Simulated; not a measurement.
# The AlP/GaP superlattice along [001]: levels across the interface, part 4 of 5

Aim: core levels and layer-resolved states across the AlP/GaP superlattice along [001].

DFT, PBE, plane-wave PAW, default files, scalar-relativistic.

So far, gap on the k-mesh (eV): step 3 (bands by layer) 1.44.

## (4) Core levels by total-energy differences

System of this step: AlGaP2. The cell holds 64 atoms: 16 Al, 32 P and 16 Ga. Cell: a = 7.708 Å, b = 7.708 Å, c = 22.215 Å, α = 90.0°, β = 90.0°, γ = 90.0°. It derives from AlP and GaP. How the cell was made: superlattice; lower half AlP; upper half GaP; 8 atomic planes a side; in-plane lattice 5.4505 Å as the cubic edge. The structure's axis is c.

XPS shifts tell sites apart. Each chosen atom gets a core hole in a self-consistent pass of its own, in a cell repeated 2×2×1 to part the hole from its images.

The input, input.yaml:

```yaml
crystal:
  lattice:
    - [7.7081710218, 0.0, 0.0]
    - [0.0, 7.7081710218, 0.0]
    - [0.0, 0.0, 22.2151901769]
  atoms:
    - { symbol: Al, position: [0.0, 0.0, -0.000168729] }
    - { symbol: Al, position: [0.0, 0.5, -0.000168729] }
    - { symbol: Al, position: [0.5, 0.0, -0.000168729] }
    - { symbol: Al, position: [0.5, 0.5, -0.000168729] }
    - { symbol: P, position: [0.25, 0.0, 0.0623818188] }
    - { symbol: P, position: [0.25, 0.5, 0.0623818188] }
    - { symbol: P, position: [0.75, 0.0, 0.0623818188] }
    - { symbol: P, position: [0.75, 0.5, 0.0623818188] }
    - { symbol: Al, position: [0.25, 0.25, 0.1249535394] }
    - { symbol: Al, position: [0.25, 0.75, 0.1249535394] }
    - { symbol: Al, position: [0.75, 0.25, 0.1249535394] }
    - { symbol: Al, position: [0.75, 0.75, 0.1249535394] }
    - { symbol: P_h, position: [0.0, 0.25, 0.187524078] }
    - { symbol: P, position: [0.0, 0.75, 0.187524078] }
    - { symbol: P, position: [0.5, 0.25, 0.187524078] }
    - { symbol: P, position: [0.5, 0.75, 0.187524078] }
    - { symbol: Al_h, position: [0.0, 0.0, 0.2500946167] }
    - { symbol: Al, position: [0.0, 0.5, 0.2500946167] }
    - { symbol: Al, position: [0.5, 0.0, 0.2500946167] }
    - { symbol: Al, position: [0.5, 0.5, 0.2500946167] }
    - { symbol: P, position: [0.25, 0.0, 0.3126663373] }
    - { symbol: P, position: [0.25, 0.5, 0.3126663373] }
    - { symbol: P, position: [0.75, 0.0, 0.3126663373] }
    - { symbol: P, position: [0.75, 0.5, 0.3126663373] }
    - { symbol: Al, position: [0.25, 0.25, 0.3752168851] }
    - { symbol: Al, position: [0.25, 0.75, 0.3752168851] }
    - { symbol: Al, position: [0.75, 0.25, 0.3752168851] }
    - { symbol: Al, position: [0.75, 0.75, 0.3752168851] }
    - { symbol: P, position: [0.0, 0.25, 0.4375184372] }
    - { symbol: P, position: [0.0, 0.75, 0.4375184372] }
    - { symbol: P, position: [0.5, 0.25, 0.4375184372] }
    - { symbol: P, position: [0.5, 0.75, 0.4375184372] }
    - { symbol: Ga, position: [0.0, 0.0, 0.5002204657] }
    - { symbol: Ga, position: [0.0, 0.5, 0.5002204657] }
    - { symbol: Ga, position: [0.5, 0.0, 0.5002204657] }
    - { symbol: Ga, position: [0.5, 0.5, 0.5002204657] }
    - { symbol: P, position: [0.25, 0.0, 0.5626656024] }
    - { symbol: P, position: [0.25, 0.5, 0.5626656024] }
    - { symbol: P, position: [0.75, 0.0, 0.5626656024] }
    - { symbol: P, position: [0.75, 0.5, 0.5626656024] }
    - { symbol: Ga, position: [0.25, 0.25, 0.6250853429] }
    - { symbol: Ga, position: [0.25, 0.75, 0.6250853429] }
    - { symbol: Ga, position: [0.75, 0.25, 0.6250853429] }
    - { symbol: Ga, position: [0.75, 0.75, 0.6250853429] }
    - { symbol: P_h, position: [0.0, 0.25, 0.687524078] }
    - { symbol: P, position: [0.0, 0.75, 0.687524078] }
    - { symbol: P, position: [0.5, 0.25, 0.687524078] }
    - { symbol: P, position: [0.5, 0.75, 0.687524078] }
    - { symbol: Ga_h, position: [0.0, 0.0, 0.7499628132] }
    - { symbol: Ga, position: [0.0, 0.5, 0.7499628132] }
    - { symbol: Ga, position: [0.5, 0.0, 0.7499628132] }
    - { symbol: Ga, position: [0.5, 0.5, 0.7499628132] }
    - { symbol: P, position: [0.25, 0.0, 0.8123825537] }
    - { symbol: P, position: [0.25, 0.5, 0.8123825537] }
    - { symbol: P, position: [0.75, 0.0, 0.8123825537] }
    - { symbol: P, position: [0.75, 0.5, 0.8123825537] }
    - { symbol: Ga, position: [0.25, 0.25, 0.8748276904] }
    - { symbol: Ga, position: [0.25, 0.75, 0.8748276904] }
    - { symbol: Ga, position: [0.75, 0.25, 0.8748276904] }
    - { symbol: Ga, position: [0.75, 0.75, 0.8748276904] }
    - { symbol: P, position: [0.0, 0.25, 0.9375297189] }
    - { symbol: P, position: [0.0, 0.75, 0.9375297189] }
    - { symbol: P, position: [0.5, 0.25, 0.9375297189] }
    - { symbol: P, position: [0.5, 0.75, 0.9375297189] }
kpoints:
  mp_grid: { grid: [4, 4, 2] }
scf:
  occupations: { method: fermi_dirac, width: 0.02 }
  n_extra_bands: 16
hamiltonian:
  xc: pbe
  pseudopotentials: { kind: paw }
output:
  forces: true
  core_levels:
    shells: { Al_h: "2p", Ga_h: "2p", P_h: "2p" }
    counted_from: conduction_bottom
    add_spin: false
```

Started as:

```
$ dft run input.yaml --threads 8 --pin off --max-ram 12288MiB --backend cpu --events-out ev --progress --plain --runs-dir out
```

Numbers of over 12 decimals in the logs are rounded to 6 here.

What it wrote:

```text
[...]
Crystal: 64 atoms, lattice volume = 1319.936 Å³
Basis set: ecut = 420 eV, 25775 PW (Γ), exchange–correlation on 108×108×300 points (8 copies of the dense FFT grid, shifted against one another)
Bands: 224, of which v1, the nominal top of the filled ones, is band 208 counted from 1 (207 counted from 0)
Symmetry: 2 space group operations
[...]
k-points: 18 of 32 (time reversal used)
[...]
SCF iter   1: F=—  HF=-93343.913598 eV  |F-HF|=—  |Δ(HF+E_count)|=         —  Δρ=1.38e-3  dr2=4.40e-2  ethr=1.77e-3  ⟨swp⟩=8.8  Hψ=19743  notcnv=0
[...]
SCF iter   8: F=-93343.873168 eV  HF=-93343.873168 eV  |F-HF|=5.03e-9  |Δ(HF+E_count)|=   5.21e-7  Δρ=1.29e-6  dr2=4.46e-8  ethr=2.40e-11  ⟨swp⟩=10.3  Hψ=19457  notcnv=0
SCF 1 converged in 8 iterations: F = -93343.873168 eV  dr2 = 4.46e-8
[...]
── core hole 1/4: 2p of P_h 12 ──
── 2p of P_h 12: 129.547 eV over the cell without the hole, in 16 iterations ──
── core hole 2/4: 2p of Al_h 16 ──
── 2p of Al_h 16: 74.324 eV over the cell without the hole, in 15 iterations ──
── core hole 3/4: 2p of P_h 44 ──
── 2p of P_h 44: 129.865 eV over the cell without the hole, in 15 iterations ──
── core hole 4/4: 2p of Ga_h 48 ──
── 2p of Ga_h 48: 1122.477 eV over the cell without the hole, in 17 iterations ──
SCF converged after 8 iterations
Free energy (F): -93343.873168 eV
[...]
Internal energy: -93343.873168 eV  (E = F + TS)
E sigma→0 (E₀):  -93343.873168 eV
Fermi energy:    6.702791 eV
[...]
--- Forces (eV/Å), atoms counted from 1 ---
  atom   1  Al       0.00000000     0.00000000     0.00119989
  atom   2  Al       0.00000000     0.00000009     0.00120025
  atom   3  Al       0.00000000    -0.00000013     0.00120015
  atom   4  Al       0.00000000     0.00000018     0.00120065
  atom   5  P        0.00000044     0.00000013     0.00033904
  atom   6  P        0.00000032    -0.00000004     0.00033925
  atom   7  P       -0.00000044     0.00000013     0.00033904
  atom   8  P       -0.00000032    -0.00000004     0.00033925
  atom   9  Al       0.00000013     0.00000012    -0.00026510
  atom  10  Al       0.00000020    -0.00000018    -0.00026494
  atom  11  Al      -0.00000013     0.00000012    -0.00026510
  atom  12  Al      -0.00000020    -0.00000018    -0.00026494
  atom  13  P_h      0.00000000    -0.00000010     0.00000380
  atom  14  P        0.00000000    -0.00000000     0.00000344
  atom  15  P        0.00000000     0.00000015     0.00000321
  atom  16  P        0.00000000    -0.00000021     0.00000306
  atom  17  Al_h     0.00000000     0.00000027     0.00026373
  atom  18  Al       0.00000000    -0.00000017     0.00026379
  atom  19  Al       0.00000000     0.00000011     0.00026382
  atom  20  Al       0.00000000    -0.00000003     0.00026371
  atom  21  P       -0.00000006     0.00000059    -0.00034218
  atom  22  P       -0.00000002    -0.00000046    -0.00034226
  atom  23  P        0.00000006     0.00000059    -0.00034218
  atom  24  P        0.00000002    -0.00000046    -0.00034226
  atom  25  Al       0.00000004    -0.00000002    -0.00119966
  atom  26  Al       0.00000010    -0.00000002    -0.00119910
  atom  27  Al      -0.00000004    -0.00000002    -0.00119966
  atom  28  Al      -0.00000010    -0.00000002    -0.00119910
  atom  29  P        0.00000000     0.00000007     0.00058124
  atom  30  P        0.00000000    -0.00000011     0.00058185
  atom  31  P        0.00000000    -0.00000001     0.00058146
  atom  32  P        0.00000000    -0.00000000     0.00058158
  atom  33  Ga       0.00000000    -0.00000001    -0.00056010
  atom  34  Ga       0.00000000     0.00000006    -0.00056011
  atom  35  Ga       0.00000000    -0.00000006    -0.00056026
  atom  36  Ga       0.00000000     0.00000011    -0.00056027
  atom  37  P       -0.00000017     0.00000012    -0.00047856
  atom  38  P       -0.00000018    -0.00000014    -0.00047862
  atom  39  P        0.00000017     0.00000012    -0.00047856
  atom  40  P        0.00000018    -0.00000014    -0.00047862
  atom  41  Ga      -0.00000005    -0.00000024     0.00017268
  atom  42  Ga      -0.00000012     0.00000019     0.00017299
[...]
atom  45  P_h      0.00000000    -0.00000021    -0.00000030
[...]
atom  49  Ga_h     0.00000000    -0.00000002    -0.00017259
[...]
atom  53  P       -0.00000007     0.00000022     0.00047822
  atom  54  P       -0.00000011    -0.00000022     0.00047792
  atom  55  P        0.00000007     0.00000022     0.00047822
  atom  56  P        0.00000011    -0.00000022     0.00047792
  atom  57  Ga      -0.00000022    -0.00000009     0.00056025
  atom  58  Ga      -0.00000008     0.00000001     0.00056059
  atom  59  Ga       0.00000022    -0.00000009     0.00056025
  atom  60  Ga       0.00000008     0.00000001     0.00056059
  atom  61  P        0.00000000    -0.00000041    -0.00058141
  atom  62  P        0.00000000     0.00000033    -0.00058118
  atom  63  P        0.00000000    -0.00000064    -0.00058115
  atom  64  P        0.00000000     0.00000052    -0.00058101
  max |Σ_I F_I| component: 5.05e-7 eV/Å
--- Band table (eV; the first three rows and the last of 18) ---
  k-point 0: bands = [... 204 lower, 5.3965, 5.8330, 5.9748, 5.9748, 7.4163, 7.4531, 7.4648, 7.7989, ... 12 higher]
  k-point 1: bands = [... 204 lower, 5.6285, 5.6285, 5.9173, 5.9173, 7.4650, 7.5549, 7.6192, 7.8105, ... 12 higher]
  k-point 2: bands = [... 204 lower, 5.4815, 5.5116, 5.6131, 5.9365, 7.7648, 7.7726, 7.8261, 8.1697, ... 12 higher]
  k-point 17: bands = [... 204 lower, 4.9635, 4.9635, 4.9635, 4.9635, 8.5838, 8.5838, 8.5838, 8.5838, ... 12 higher]
--- Core levels from the conduction bottom, as differences alone (as output.core_levels.counted_from types it; a hole's nearest image at 7.7 Å) ---
  the holes have no spin, as output.core_levels.add_spin types it
  atom         alike  shell      binding/eV   shift/eV difference/eV images/eV   SCF
  P_h 12           1     2p               –     +0.000       129.547         –    16
  Al_h 16          1     2p               –     +0.000        74.324         –    15
  P_h 44           1     2p               –     +0.318       129.865         –    15
  Ga_h 48          1     2p               –     +0.000      1122.477         –    17
  the dataset of P_h with a 2p hole: scattering error 0.002 eV (0.000 eV in the local channel); free atom: scalar-relativistic, large and small components
  the two lines of P_h's 2p: 2p1/2 +0.581 eV and 2p3/2 -0.291 eV off its levels, 1 : 2 in strength
  the dataset of Al_h with a 2p hole: scattering error 0.001 eV (0.004 eV in the local channel); free atom: scalar-relativistic, large and small components
  the two lines of Al_h's 2p: 2p1/2 +0.276 eV and 2p3/2 -0.138 eV off its levels, 1 : 2 in strength
  the dataset of Ga_h with a 2p hole: scattering error 0.006 eV; free atom: scalar-relativistic, large and small components
  the two lines of Ga_h's 2p: 2p1/2 +18.051 eV and 2p3/2 -9.026 eV off its levels, 1 : 2 in strength
```

Elapsed: 7.5 min, on 8 threads of AMD EPYC 9B14 (Zen 4), shared host; peak memory 9.4 GiB.

Numbers from this step:

* free energy: -93343.8732 eV
* Fermi energy: 6.703 eV
* symmetry operations: 2
* gap on the k-mesh: 1.441 eV

Levels are total-energy differences with one electron taken from the core. The electron stays in the lowest empty state, so these are excitation energies, not binding energies. The hole's nearest image is 7.7 Å away, and the holes carry no spin, so absolute levels are rough.

```
atom      region  shell  level (eV)  shift (eV)  potential at nucleus, shift (V)       j lines (eV)  doubts
 P13  AlP middle     2p      129.55       -0.32                            -0.56    130.13 / 129.26       -
Al17  AlP middle     2p       74.32           -                            +0.00      74.60 / 74.19       -
 P45  GaP middle     2p      129.86       +0.00                            +0.00    130.45 / 129.57       -
Ga49  GaP middle     2p     1122.48           -                            +0.00  1140.53 / 1113.45       -
```

Levels of p, d and f shells are means over their two j lines, weighted by degeneracy; the splitting comes from the atom's own solve. Shifts count from the last listed atom of each element. With the electron kept in the cell, its attraction to the hole differs by site and enters these shifts. A higher potential at the nucleus binds core electrons more tightly, so that column is a rough initial-state shift.

The P 2p lines of the listed atoms alone (other atoms of the cell aren't counted), as Gaussians 0.5 eV wide, no depth weighting. Intensity against P 2p level; read off at these points:

P 2p level (eV), intensity (%) and a bar:
```
   128.20          0 
   128.40          0 
   128.60          1 
   128.80          7 ##
   129.00         34 ##########
   129.20         78 #######################
   129.40        100 ##############################
   129.60         85 ##########################
   129.80         50 ###############
   130.00         40 ############
   130.20         49 ###############
   130.28         50 ###############
   130.40         47 ##############
   130.60         28 ########
   130.80          8 ###
   131.00          1 
   131.20          0 
   131.40          0
```

(Part 4 of 5 ends here.)

[Logs are printed without paths, hosts, clocks, repeated set-up lines and the standing remarks that a program may print on its own settings, such as how far it seeks lower states.]

[Hosts, paths, dates, database ids (printed as entryN), source tags and the programs' standing remarks are cut or masked in the printed files.]

[Maps of the electrostatic potential energy from the program leave out the sawtooth potential of an applied field or a dipole correction, so their vacuum need not be flat; work functions include it.]
